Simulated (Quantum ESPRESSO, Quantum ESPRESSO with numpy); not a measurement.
# BaO2: deformation potentials from strained cells, part 2 of 2

What does a small strain do to the gap and valleys of BaO2? The cell was relaxed beforehand at this level; its volume lies 18.0 % under that of the starting entry.

Quantum ESPRESSO 7.5; DFT LDA, scalar-relativistic, plane waves, GBRV ultrasoft pseudopotentials.

So far. Step 2 (Ground state): At this level the gap is 1.66 eV on the k-mesh of the self-consistent run, which can miss the band edges. Step 3 (Effective masses): The refined gap is 1.656 eV, within a few meV of the value on the ground-state mesh. Spin–orbit coupling is left out, and with these heavy atoms it can move the edges and change the masses.

## Step 17: Strained cell: along z, +1 %

The input, bands.in:

```
 &control
  verbosity = 'high'
    calculation='bands',
    prefix='x',
    outdir='./tmp',
    pseudo_dir='./pseudo',
 /
 &system
  nbnd = 17
    ibrav=0,
    nat=3,
    ntyp=2,
    ecutwfc=45.0,
    ecutrho=270.0,
    occupations='fixed',
 /
 &electrons
  diago_full_acc = .true.
  diago_thr_init = 1.0d-9
    conv_thr=1.0d-10,
    mixing_beta=0.7,
    electron_maxstep=100,
 /
 ATOMIC_SPECIES
 Ba    137.3270  Ba.upf
 O      15.9990  O.upf
CELL_PARAMETERS angstrom
     1.954274262   -3.408227219    0.000000000
     1.954274262    3.408227219    0.000000000
     0.000000000    0.000000000    3.494719462
ATOMIC_POSITIONS crystal
 Ba     0.000000000   0.000000000   0.000000000
 O      0.391311823   0.608688177   0.500000000
 O      0.608688177   0.391311823   0.500000000
K_POINTS crystal
 2
   0.000000000  0.000000000  0.000000000 1
   0.500000000  0.500000000  0.500000000 1
```

Started as:

```console
> OMP_NUM_THREADS=1 mpirun -n 4 pw.x -nk 4 -in bands.in > bands.out
```

The job ended after 1.3 s (4 MPI ranks of Arm Neoverse V1, shared host; peak memory 0.14 GiB).

From the highest filled level of the list; bands 1 to 11 are filled. Levels at the listed points:

```
 k1   k2   k3  band 9 (eV)  band 10 (eV)  band 11 (eV)  band 12 (eV)  band 13 (eV)  band 14 (eV)
  0    0    0       -3.247        -1.932       -0.2127         1.613         4.671         4.721
0.5  0.5  0.5       -4.809       -0.8413             0         2.445         6.303         6.382
```

## Step 18: Ground state of the strained cell: along z, -1 %

The same strain reversed: the difference of the two runs gives the linear term.

The cell differs from the one that the last finished run ended in (c 3.495 → 3.426 Å).

The input, relax.in:

```
 &control
    calculation='relax',
    prefix='x',
    outdir='./tmp',
    pseudo_dir='./pseudo',
    tprnfor=.true.,
    tstress=.true.,
    forc_conv_thr=1.5d-04,
    etot_conv_thr=1.0d-06,
    nstep=40,
 /
 &system
    ibrav=0,
    nat=3,
    ntyp=2,
    ecutwfc=45.0,
    ecutrho=270.0,
    occupations='fixed',
    nbnd=13,
 /
 &electrons
    conv_thr=1.0d-10,
    mixing_beta=0.7,
    electron_maxstep=100,
 /
 &ions
 /
ATOMIC_SPECIES
 Ba    137.3270  Ba.upf
 O      15.9990  O.upf
CELL_PARAMETERS angstrom
     1.954274262   -3.408227219    0.000000000
     1.954274262    3.408227219    0.000000000
     0.000000000    0.000000000    3.425517096
ATOMIC_POSITIONS crystal
 Ba     0.000000000   0.000000000   0.000000000
 O      0.391342786   0.608657214   0.500000000
 O      0.608657214   0.391342786   0.500000000
K_POINTS automatic
 6 6 6 0 0 0
```

Started as:

```console
> OMP_NUM_THREADS=1 mpirun -n 4 pw.x -nk 4 -in relax.in > relax.out
```

It took 9.3 s on 4 MPI ranks; peak memory 0.14 GiB; 37 s of CPU time.

## Step 19: Strained cell: along z, -1 %

bands.in: that of step 17 with these lines changed.

```diff
@@ -29,7 +29,7 @@
      1.954274262    3.408227219    0.000000000
-     0.000000000    0.000000000    3.494719462
+     0.000000000    0.000000000    3.425517096
 ATOMIC_POSITIONS crystal
  Ba     0.000000000   0.000000000   0.000000000
- O      0.391311823   0.608688177   0.500000000
- O      0.608688177   0.391311823   0.500000000
+ O      0.391330022   0.608669978   0.500000000
+ O      0.608669978   0.391330022   0.500000000
 K_POINTS crystal
```

Started as:

```console
> OMP_NUM_THREADS=1 mpirun -n 4 pw.x -nk 4 -in bands.in > bands.out
```

The job ended after 1.4 s (4 MPI ranks; peak memory 0.14 GiB).

From the highest filled level of the list; bands 1 to 11 are filled. Levels at the listed points:

```csv
k1,k2,k3,band 9 (eV),band 10 (eV),band 11 (eV),band 12 (eV),band 13 (eV),band 14 (eV)
0,0,0,-3.113,-1.971,-0.1351,1.698,4.724,4.953
0.5,0.5,0.5,-4.775,-0.7816,0,2.486,6.457,6.752
```

## Step 20: Deformation potentials

Levels of different cells share no zero. Differences between bands need none; single edges are taken against the potential at the nuclei.

This step: DFT LDA, scalar-relativistic, plane waves, GBRV ultrasoft pseudopotentials (Quantum ESPRESSO with numpy post-processing).

Numbers from this step:

```yaml
modulus_for_uniform_scaling_voigt: 86.8 GPa
conduction_volume_potential: 1.918 eV, from the electrostatic potential at the nuclei
valence_volume_potential: 1.694 eV, from the electrostatic potential at the nuclei
longitudinal_constants: 207.5, 78.8, 205.4 GPa, along x, y and z of the run's Cartesian frame, ions relaxed
effective_acoustic_potentials: 2.04, 4.39 eV, electrons and holes, as the scattering model takes them: the volume part, with a shear part where a uniaxial potential or b and d were obtained; below cubic symmetry the r.m.s. over the strain directions that were run, each counted once
bulk_modulus: 50.2 GPa
volume_deformation_potential_of_the_gap: 0.224 eV, dE_gap/dlnV
pressure_coefficient_of_the_gap: -81.3 meV/GPa
```

Central differences at +-0.01; hydro per unit volume strain; mean over a degenerate set; potential at the nuclei: smooth potential under a Gaussian of 0.2 Å, mean over atoms; neither reference gives absolute potentials. Deformation, by row:

```
strain        band  point  kx (Å⁻¹)  ky (Å⁻¹)  kz (Å⁻¹)  dE/d(strain), from the electrostatic potential at the nuclei (eV)  the same from the deepest semicore band (eV)  lowest branch less the mean (eV)  highest branch less the mean (eV)
 hydro  conduction      Γ         0         0         0                                                              1.918                                             -                                 -                                  -
 hydro     valence      T         0     0.922    -0.908                                                              1.694                                             -                                 -                                  -
    xx  conduction      Γ         0         0         0                                                              1.863                                             -                                 -                                  -
    xx     valence      T         0     0.922    -0.908                                                              3.757                                             -                                 -                                  -
    yy  conduction      Γ         0         0         0                                                              2.806                                             -                                 -                                  -
    yy     valence      T         0     0.922    -0.908                                                             -3.971                                             -                                 -                                  -
    zz  conduction      Γ         0         0         0                                                              1.065                                             -                                 -                                  -
    zz     valence      T         0     0.922    -0.908                                                              5.296                                             -                                 -                                  -
```

One per cent more volume, by uniform scaling, moves the gap of 1.66 eV by +2 meV.

## Step 21: What came out

```
modulus for uniform scaling (Voigt)     : 86.8 GPa
conduction volume potential             : 1.918 eV, from the electrostatic potential at the nuclei
valence volume potential                : 1.694 eV, from the electrostatic potential at the nuclei
longitudinal constants                  : 207.5, 78.8, 205.4 GPa, along x, y and z of the run's Cartesian frame, ions relaxed
effective acoustic potentials           : 2.04, 4.39 eV, electrons and holes, as the scattering model takes them: the volume part, with a shear part where a uniaxial potential or b and d were obtained; below cubic symmetry the r.m.s. over the strain directions that were run, each counted once
bulk modulus                            : 50.2 GPa
volume deformation potential of the gap : 0.224 eV, dE_gap/dlnV
pressure coefficient of the gap         : -81.3 meV/GPa
```

What this shows: The gap changes by 0.22 eV per unit of uniform volume strain, and by -81 meV per GPa of hydrostatic pressure. The gap hardly moves with uniform scaling of the cell. Pressure strains the axes unevenly, the soft one most, so the pressure coefficient follows from the strain along each axis and is not the volume potential over the bulk modulus. Differences between bands need no reference. Shifts of a single edge depend on the reference, and the one used here is not absolute. Spin–orbit coupling is left out, which can shift and split bands of the heavier elements. Below cubic symmetry pressure strains the axes unequally, so the pressure coefficient is built from the potentials along the axes and differs from −a/B.

[Launcher and loader lines and one remark on files are left out of these logs.]

[Logs are printed without paths, hosts, clocks, repeated set-up lines and the standing remarks that a program may print on its own settings, such as how far it seeks lower states.]

[Hosts, paths, dates, database ids (printed as entryN), source tags and the programs' standing remarks are cut or masked in the printed files.]
